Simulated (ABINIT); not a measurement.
## A GW run on CaH2O2 (C2) in ABINIT, with inputs changed

A base run on CaH2O2 (C2), then changed inputs.

Method: PBEsol and many-body steps on it, plane waves, in ABINIT 10.8.3.

## Step 1: The structure

Symmetry: C2, No. 5, monoclinic system. The conventional cell has a = 6.317 Å, b = 3.591 Å, c = 5.011 Å, α = 90.00°, β = 97.25°, γ = 90.00°. Nearest to Ca lie 6 O at 2.38 to 2.39 Å. Nearest to H lie 1 O at 0.98 Å. Nearest to O lie 2 H at 0.98 to 2.33 Å and 3 Ca at 2.38 to 2.39 Å. Farther neighbours and most contacts between anions are not listed.

Structure file:

```cif
data_structure
_symmetry_space_group_name_H-M 'P 1'
_symmetry_Int_Tables_number 1
_cell_length_a 3.6333
_cell_length_b 3.6333
_cell_length_c 5.0112
_cell_angle_alpha 96.300
_cell_angle_beta 96.300
_cell_angle_gamma 59.240
_cell_volume 56.39
loop_
_atom_site_label
_atom_site_type_symbol
_atom_site_fract_x
_atom_site_fract_y
_atom_site_fract_z
_atom_site_occupancy
Ca1 Ca 0.94503 0.05496 0.00000 1
H2 H 0.14691 0.43086 0.58347 1
H3 H 0.56913 0.85309 0.41653 1
O4 O 0.25406 0.36124 0.76970 1
O5 O 0.63876 0.74594 0.23030 1
```

The cell and positions are those that the Materials Project relaxed with its own functionals (PBE, PBE+U or r2SCAN), kept fixed.

## Step 2: Screening, 4×4×2 mesh, 30 bands, screening to 87.1 eV

This step: ABINIT 10.8.3; RPA screening on PBEsol, plane waves, norm-conserving pseudopotentials.

The RPA dielectric matrix is built and inverted for each q.

run.abi reads:

```
acell 3*1.0 Angstrom
rprim 
  3.158491000000 -1.795717000000 -0.000000000000
  3.158491000000 1.795717000000 -0.000000000000
  -0.632559000000 -0.000000000000 4.971124000000
ntypat 3
znucl 20 1 8
natom 5
typat 1 2 2 3 3
xred 
  0.945035000000 0.054965000000 0.000000000000
  0.146910000000 0.430865000000 0.583473000000
  0.569135000000 0.853090000000 0.416527000000
  0.254064000000 0.361237000000 0.769702000000
  0.638763000000 0.745936000000 0.230298000000
pp_dirpath "pseudos"
pseudos "Ca.upf, H.upf, O.upf"
ecut 36
ngkpt 4 4 2
nshiftk 1
shiftk 0 0 0
kptopt 1
chksymbreak 0
istwfk *1
occopt 1
irdwfk 1
optdriver 3
nband 30
ecuteps 3.2
inclvkb 2
awtr 1
symchi 1
indata_prefix "in"
outdata_prefix "out"
tmpdata_prefix "tmp"
```

Run with:

```sh
> OMP_NUM_THREADS=1 mpirun -n 4 abinit run.abi > log
```

Output:

```text
.Version 10.8.3 of ABINIT. v10.8.2 released Aug 2026.

 Symmetries : space group C2 (#  5); Bravais mC (1-face-center monocl.)
[... echo of the input left out ...]
== DATASET  1 ==================================================================
-   mpi_nproc: 4, omp_nthreads: 1 (-1 if OMP is not activated)

--- !DatasetInfo
iteration_state: {dtset: 1, }
dimensions: {natom: 5, nkpt: 14, mband: 30, nsppol: 1, nspinor: 1, nspden: 1, mpw: 3966, }
cutoff_energies: {ecut:  36.0, pawecutdg:  -1.0, }
electrons: {nelect:   2.40000000E+01, charge:   0.00000000E+00, occopt:   1.00000000E+00, tsmear:   1.00000000E-02, }

 SCREENING: Calculation of the susceptibility and dielectric matrices

 Based on a program developped by R.W. Godby, V. Olevano, G. Onida, and L. Reining.
 Incorporated in ABINIT by V. Olevano, G.-M. Rignanese, and M. Torrent.
.Using double precision arithmetic ; gwpc =  8

[... cell and pseudopotentials left out ...]
--------------------------------------------------------------------------------

 ==== K-mesh for the wavefunctions ====
 Number of points in the irreducible wedge :    14
[... list of points left out ...]
 Together with  2 symmetry operations and time-reversal symmetry
 yields    32 points in the full Brillouin Zone.

 ==== Q-mesh for the screening function ====
 Number of points in the irreducible wedge :    14
[... list of points left out ...]
 Together with  2 symmetry operations and time-reversal symmetry
 yields    32 points in the full Brillouin Zone.

 setmesh: FFT mesh size selected  =    24x   24x   36
          total number of points  =        20736

 vcoul_init : cutoff-mode = AUXILIARY_FUNCTION
 q-points for optical limit:   1
     1)      0.000010    0.000020    0.000030

- screening: taking advantage of time-reversal symmetry
- Maximum band index for partially occupied states nbvw = 12
- Remaining bands to be divided among processors   nbcw = 18
- Number of bands treated by each node ~4

 Number of electrons calculated from density =   24.0000; Expected =   24.0000
 average of density, n =  0.063069
 r_s =    1.5585
 omega_plasma =   24.2249 [eV]

 calculating chi0 at frequencies [eV] :
  1    0.000000E+00    0.000000E+00
  2    0.000000E+00    2.422489E+01

--------------------------------------------------------------------------------
  q-point number  1        q = ( 0.000000, 0.000000, 0.000000) [r.l.u.]
--------------------------------------------------------------------------------
[... chi0 elements left out ...]
 For q-point:  0.000010 0.000020 0.000030
  dielectric constant =   2.5215
  dielectric constant without local fields =   2.7333

  Average fulfillment of the sum rule on Im[epsilon] for q-point    1 :     29.68  [%]
[... wings left out ...]
  q-point number  2        q = ( 0.250000, 0.000000, 0.000000) [r.l.u.]
--------------------------------------------------------------------------------
[... chi0 elements left out ...]
  Average fulfillment of the sum rule on Im[epsilon] for q-point    2 :     42.96  [%]

 [... 12 further q-points ...]
```

It took 11 s on 4 MPI ranks of Arm Neoverse V1, shared host; peak memory 0.68 GiB; 44 s of CPU time.

This step gave:

```yaml
eps_infinity_with_local_fields_on_this_mesh_along_the_program_s_q_direction: 2.522
the_same_without_local_fields: 2.733
plasma_frequency: 24.22 eV
plane_waves_in_the_screening_matrix: 103
```

Local fields lower ε∞ by 8 %. On a Γ-centred mesh this coarse the value itself is usually too large, while a short band sum pulls it down.

## Step 3: Base

The self-energy is evaluated for the states that the input lists, and the levels follow from it, in one-shot runs by the linearised quasiparticle equation.

This step: G0W0 on PBEsol, plane waves, norm-conserving pseudopotentials.

run.abi: that of step 2 with these lines changed.

```diff
@@ -26,8 +26,17 @@
 irdwfk 1
-optdriver 3
+optdriver 4
 nband 30
+gwcalctyp 0
+ecutsigx 36
+symsigma 1
+nkptgw 2
+kptgw 
+  0.0000000000 0.0000000000 0.5000000000
+  0.0000000000 0.0000000000 0.0000000000
+bdgw 
+  11 14
+  11 14
 ecuteps 3.2
-inclvkb 2
-awtr 1
-symchi 1
+irdscr 1
+ppmodel 1
 indata_prefix "in"
```

Output:

```text
.Version 10.8.3 of ABINIT. v10.8.2 released Aug 2026.

 Symmetries : space group C2 (#  5); Bravais mC (1-face-center monocl.)
[... echo of the input left out ...]
== DATASET  1 ==================================================================
-   mpi_nproc: 4, omp_nthreads: 1 (-1 if OMP is not activated)

--- !DatasetInfo
iteration_state: {dtset: 1, }
dimensions: {natom: 5, nkpt: 14, mband: 30, nsppol: 1, nspinor: 1, nspden: 1, mpw: 3966, }
cutoff_energies: {ecut:  36.0, pawecutdg:  -1.0, }
electrons: {nelect:   2.40000000E+01, charge:   0.00000000E+00, occopt:   1.00000000E+00, tsmear:   1.00000000E-02, }

 SIGMA: Calculation of the GW corrections

 Based on a program developped by R.W. Godby, V. Olevano, G. Onida, and L. Reining.
 Incorporated in ABINIT by V. Olevano, G.-M. Rignanese, and M. Torrent.
.Using double precision arithmetic ; gwpc =  8

[... cell and pseudopotentials left out ...]
--------------------------------------------------------------------------------

 ==== K-mesh for the wavefunctions ====
 Number of points in the irreducible wedge :    14
[... list of points left out ...]
 Together with  2 symmetry operations and time-reversal symmetry
 yields    32 points in the full Brillouin Zone.

 ==== Q-mesh for screening function ====
 Number of points in the irreducible wedge :    14
[... list of points left out ...]
 Together with  2 symmetry operations and time-reversal symmetry
 yields    32 points in the full Brillouin Zone.

 vcoul_init : cutoff-mode = AUXILIARY_FUNCTION
 q-points for optical limit:   1
     1)      0.000010    0.000020    0.000030
 setmesh: FFT mesh size selected  =    40x   40x   54
          total number of points  =        86400

 Number of electrons calculated from density =   24.0000; Expected =   24.0000
 average of density, n =  0.063069
 r_s =    1.5585
 omega_plasma =   24.2249 [eV]

 === KS Band Gaps ===
  >>>> For spin  1
   Minimum direct gap =   4.1243 [eV], located at k-point      :   0.0000  0.0000  0.0000
   Fundamental gap    =   4.0735 [eV], Top of valence bands at :   0.0000  0.0000  0.5000
                                       Bottom of conduction at :   0.0000  0.0000  0.0000
 SIGMA fundamental parameters:
 PLASMON POLE MODEL  1
 number of plane-waves for SigmaX                 3933
 number of plane-waves for SigmaC and W            103
 number of plane-waves for wavefunctions          3933
 number of bands                                    30
 number of independent spin polarizations            1
 number of spinorial components                      1
 number of k-points in IBZ                          14
 number of q-points in IBZ                          14
 number of symmetry operations                       2
 number of k-points in BZ                           32
 number of q-points in BZ                           32
 number of frequencies for dSigma/dE                 9
 frequency step for dSigma/dE [eV]                0.25
 number of omega for Sigma on real axis              0
 max omega for Sigma on real axis  [eV]           0.00
 zcut for avoiding poles [eV]                     0.10

 EPSILON^-1 parameters (SCR file):
 dimension of the eps^-1 matrix on file            103
 dimension of the eps^-1 matrix used               103
 number of plane-waves for wavefunctions          3933
 number of bands                                    30
 number of q-points in IBZ                          14
 number of frequencies                               2
 number of real frequencies                          1
 number of imag frequencies                          1

 matrix elements of self-energy operator (all in [eV])

 Perturbative Calculation

--- !SelfEnergy_ee
iteration_state: {dtset: 1, }
kpoint     : [   0.000,    0.000,    0.500, ]
spin       : 1
KS_gap     :    5.606
QP_gap     :    8.391
Delta_QP_KS:    2.785
data: !SigmaeeData |
     Band     E0 <VxcDFT>   SigX SigC(E0)      Z dSigC/dE  Sig(E)    E-E0       E
       11   0.362 -18.684 -24.608   4.647   0.795  -0.258 -19.700  -1.016  -0.653
       12   0.700 -19.190 -25.166   4.739   0.795  -0.258 -20.174  -0.983  -0.283
       13   6.307 -10.698  -6.128  -2.468   0.857  -0.167  -8.897   1.802   8.108
       14   7.872 -11.984  -5.649  -2.961   0.856  -0.168  -9.095   2.889  10.762

--- !SelfEnergy_ee
iteration_state: {dtset: 1, }
kpoint     : [   0.000,    0.000,    0.000, ]
spin       : 1
KS_gap     :    4.124
QP_gap     :    6.620
Delta_QP_KS:    2.496
data: !SigmaeeData |
     Band     E0 <VxcDFT>   SigX SigC(E0)      Z dSigC/dE  Sig(E)    E-E0       E
       11   0.625 -19.071 -25.025   4.711   0.795  -0.258 -20.060  -0.988  -0.363
       12   0.650 -19.163 -24.990   4.655   0.796  -0.256 -20.096  -0.933  -0.284
       13   4.774  -9.709  -5.399  -2.507   0.866  -0.155  -8.147   1.563   6.336
       14   8.269 -14.143  -7.115  -3.005   0.847  -0.180 -10.735   3.409  11.678

== END DATASET(S) ==============================================================
================================================================================

 -outvars: echo values of variables after computation  --------
           etotal      0.0000000000E+00
            nband          30
             nkpt          14
          spgroup           5
 [... the other variables as echoed above ...]

 Calculation completed.
```

It took 3.8 s on 4 MPI ranks; peak memory 0.56 GiB; 15 s of CPU time.

Numbers from this step:

```yaml
g0w0_gap_on_the_points_computed: 6.619 eV
starting_gap_on_the_mesh: 4.073 eV
k_of_the_valence_top: 0, 0, 0.5
k_of_the_conduction_bottom: 0, 0, 0
z_at_the_valence_top: 0.795
z_at_the_conduction_bottom: 0.866
least_direct_g0w0_gap_on_the_computed_points: 6.62 eV
```

The gap on the mesh goes from 4.07 eV to 6.62 eV, a correction of +2.55 eV.

## Step 4: Broadening of the poles

run.abi: that of step 3 with these lines changed.

```diff
@@ -41,2 +41,3 @@
 ppmodel 1
+zcut 1.0 eV
 indata_prefix "in"
```

Output:

```text
.Version 10.8.3 of ABINIT. v10.8.2 released Aug 2026.

 Symmetries : space group C2 (#  5); Bravais mC (1-face-center monocl.)
[... echo of the input left out ...]
== DATASET  1 ==================================================================
-   mpi_nproc: 4, omp_nthreads: 1 (-1 if OMP is not activated)

--- !DatasetInfo
iteration_state: {dtset: 1, }
dimensions: {natom: 5, nkpt: 14, mband: 30, nsppol: 1, nspinor: 1, nspden: 1, mpw: 3966, }
cutoff_energies: {ecut:  36.0, pawecutdg:  -1.0, }
electrons: {nelect:   2.40000000E+01, charge:   0.00000000E+00, occopt:   1.00000000E+00, tsmear:   1.00000000E-02, }

 SIGMA: Calculation of the GW corrections

 Based on a program developped by R.W. Godby, V. Olevano, G. Onida, and L. Reining.
 Incorporated in ABINIT by V. Olevano, G.-M. Rignanese, and M. Torrent.
.Using double precision arithmetic ; gwpc =  8

[... cell and pseudopotentials left out ...]
--------------------------------------------------------------------------------

 ==== K-mesh for the wavefunctions ====
 Number of points in the irreducible wedge :    14
[... list of points left out ...]
 Together with  2 symmetry operations and time-reversal symmetry
 yields    32 points in the full Brillouin Zone.

 ==== Q-mesh for screening function ====
 Number of points in the irreducible wedge :    14
[... list of points left out ...]
 Together with  2 symmetry operations and time-reversal symmetry
 yields    32 points in the full Brillouin Zone.

 vcoul_init : cutoff-mode = AUXILIARY_FUNCTION
 q-points for optical limit:   1
     1)      0.000010    0.000020    0.000030
 setmesh: FFT mesh size selected  =    40x   40x   54
          total number of points  =        86400

 Number of electrons calculated from density =   24.0000; Expected =   24.0000
[...]
number of omega for Sigma on real axis              0
 max omega for Sigma on real axis  [eV]           0.00
 zcut for avoiding poles [eV]                     1.00

 EPSILON^-1 parameters (SCR file):
 dimension of the eps^-1 matrix on file            103
 dimension of the eps^-1 matrix used               103
 number of plane-waves for wavefunctions          3933
 number of bands                                    30
 number of q-points in IBZ                          14
 number of frequencies                               2
 number of real frequencies                          1
 number of imag frequencies                          1

 matrix elements of self-energy operator (all in [eV])

 Perturbative Calculation

--- !SelfEnergy_ee
iteration_state: {dtset: 1, }
kpoint     : [   0.000,    0.000,    0.500, ]
spin       : 1
KS_gap     :    5.606
QP_gap     :    8.392
Delta_QP_KS:    2.785
data: !SigmaeeData |
     Band     E0 <VxcDFT>   SigX SigC(E0)      Z dSigC/dE  Sig(E)    E-E0       E
       11   0.362 -18.684 -24.608   4.647   0.796  -0.257 -19.700  -1.017  -0.654
       12   0.700 -19.190 -25.166   4.739   0.796  -0.257 -20.174  -0.984  -0.283
       13   6.307 -10.698  -6.128  -2.468   0.857  -0.167  -8.897   1.802   8.108
[...]
--- !SelfEnergy_ee
iteration_state: {dtset: 1, }
kpoint     : [   0.000,    0.000,    0.000, ]
spin       : 1
KS_gap     :    4.124
QP_gap     :    6.620
Delta_QP_KS:    2.496
data: !SigmaeeData |
     Band     E0 <VxcDFT>   SigX SigC(E0)      Z dSigC/dE  Sig(E)    E-E0       E
[...]
13   4.774  -9.709  -5.399  -2.507   0.866  -0.155  -8.147   1.563   6.336
       14   8.269 -14.143  -7.115  -3.006   0.849  -0.178 -10.730   3.413  11.682

== END DATASET(S) ==============================================================
================================================================================

 -outvars: echo values of variables after computation  --------
           etotal      0.0000000000E+00
            nband          30
             nkpt          14
          spgroup           5
 [... the other variables as echoed above ...]

 Calculation completed.
```

Wall time 3.8 s (4 MPI ranks); peak memory 0.56 GiB.

This step gave:

| Item | Value |
| --- | --- |
| G0W0 gap on the points computed | 6.619 eV |
| starting gap on the mesh | 4.073 eV |
| k of the valence top | 0, 0, 0.5 |
| k of the conduction bottom | 0, 0, 0 |
| Z at the valence top | 0.796 |
| Z at the conduction bottom | 0.866 |
| least direct G0W0 gap on the computed points | 6.62 eV |

Against G0W0 in ABINIT (4×4×2 mesh, 30 bands, screening to 87.1 eV, Godby-Needs plasmon pole), the gap moves by +0.000 eV.

## Step 5: Exchange cutoff

run.abi: that of step 4 with these lines changed.

```diff
@@ -29,3 +29,3 @@
 gwcalctyp 0
-ecutsigx 36
+ecutsigx 72
 symsigma 1
@@ -41,3 +41,2 @@
 ppmodel 1
-zcut 1.0 eV
 indata_prefix "in"
```

Output:

```text
.Version 10.8.3 of ABINIT. v10.8.2 released Aug 2026.

 Symmetries : space group C2 (#  5); Bravais mC (1-face-center monocl.)
[... echo of the input left out ...]
== DATASET  1 ==================================================================
-   mpi_nproc: 4, omp_nthreads: 1 (-1 if OMP is not activated)

--- !DatasetInfo
iteration_state: {dtset: 1, }
dimensions: {natom: 5, nkpt: 14, mband: 30, nsppol: 1, nspinor: 1, nspden: 1, mpw: 3966, }
cutoff_energies: {ecut:  36.0, pawecutdg:  -1.0, }
electrons: {nelect:   2.40000000E+01, charge:   0.00000000E+00, occopt:   1.00000000E+00, tsmear:   1.00000000E-02, }

 SIGMA: Calculation of the GW corrections

 Based on a program developped by R.W. Godby, V. Olevano, G. Onida, and L. Reining.
 Incorporated in ABINIT by V. Olevano, G.-M. Rignanese, and M. Torrent.
.Using double precision arithmetic ; gwpc =  8

[... cell and pseudopotentials left out ...]
--------------------------------------------------------------------------------

 ==== K-mesh for the wavefunctions ====
 Number of points in the irreducible wedge :    14
[... list of points left out ...]
 Together with  2 symmetry operations and time-reversal symmetry
 yields    32 points in the full Brillouin Zone.

 ==== Q-mesh for screening function ====
 Number of points in the irreducible wedge :    14
[... list of points left out ...]
 Together with  2 symmetry operations and time-reversal symmetry
 yields    32 points in the full Brillouin Zone.

 vcoul_init : cutoff-mode = AUXILIARY_FUNCTION
 q-points for optical limit:   1
     1)      0.000010    0.000020    0.000030
 setmesh: FFT mesh size selected  =    45x   45x   64
          total number of points  =       129600

 Number of electrons calculated from density =   24.0000; Expected =   24.0000
[...]
number of omega for Sigma on real axis              0
 max omega for Sigma on real axis  [eV]           0.00
 zcut for avoiding poles [eV]                     0.10

 EPSILON^-1 parameters (SCR file):
 dimension of the eps^-1 matrix on file            103
 dimension of the eps^-1 matrix used               103
 number of plane-waves for wavefunctions          3933
 number of bands                                    30
 number of q-points in IBZ                          14
 number of frequencies                               2
 number of real frequencies                          1
 number of imag frequencies                          1

 matrix elements of self-energy operator (all in [eV])

 Perturbative Calculation

--- !SelfEnergy_ee
iteration_state: {dtset: 1, }
kpoint     : [   0.000,    0.000,    0.500, ]
spin       : 1
KS_gap     :    5.606
QP_gap     :    8.393
Delta_QP_KS:    2.787
data: !SigmaeeData |
     Band     E0 <VxcDFT>   SigX SigC(E0)      Z dSigC/dE  Sig(E)    E-E0       E
       11   0.362 -18.684 -24.612   4.647   0.795  -0.258 -19.702  -1.018  -0.656
       12   0.700 -19.190 -25.169   4.739   0.795  -0.258 -20.176  -0.986  -0.286
       13   6.307 -10.698  -6.129  -2.468   0.857  -0.167  -8.898   1.801   8.107
[...]
--- !SelfEnergy_ee
iteration_state: {dtset: 1, }
kpoint     : [   0.000,    0.000,    0.000, ]
spin       : 1
KS_gap     :    4.124
QP_gap     :    6.622
Delta_QP_KS:    2.498
data: !SigmaeeData |
     Band     E0 <VxcDFT>   SigX SigC(E0)      Z dSigC/dE  Sig(E)    E-E0       E
[...]
13   4.774  -9.709  -5.399  -2.507   0.866  -0.155  -8.147   1.562   6.336
       14   8.269 -14.143  -7.116  -3.005   0.847  -0.180 -10.735   3.408  11.677

== END DATASET(S) ==============================================================
================================================================================

 -outvars: echo values of variables after computation  --------
           etotal      0.0000000000E+00
            nband          30
             nkpt          14
          spgroup           5
 [... the other variables as echoed above ...]

 Calculation completed.
```

Run time: 4.7 s. Hardware: 4 MPI ranks; peak memory 0.75 GiB; 19 s of CPU time.

Numbers from this step:

| Property | Result |
| --- | --- |
| G0W0 gap on the points computed | 6.622 eV |
| starting gap on the mesh | 4.073 eV |
| k of the valence top | 0, 0, 0.5 |
| k of the conduction bottom | 0, 0, 0 |
| Z at the valence top | 0.795 |
| Z at the conduction bottom | 0.866 |
| least direct G0W0 gap on the computed points | 6.622 eV |

(Continued in part 2 of 2.)

[Paths, hosts, dates, memory and timing lines, banners, echoed tables and standing remarks are left out of the program output.]

[Logs are printed without paths, hosts, clocks, repeated set-up lines and the standing remarks that a program may print on its own settings, such as how far it seeks lower states.]

[Runs of the session that timed out or met a known fault of the program may be left out.]

[Hosts, paths, dates, database ids (printed as entryN), source tags and the programs' standing remarks are cut or masked in the printed files.]

[G0W0 gaps are taken among the corrected bands and points alone; a level outside them can change the order at an edge.]

[Where the unnamed code stands beside ABINIT at settings called matched, ABINIT's density can come from a denser mesh and the files from another edition; pairs whose starting gaps differed by over 0.03 eV were left out, so agreement reads better than it is.]
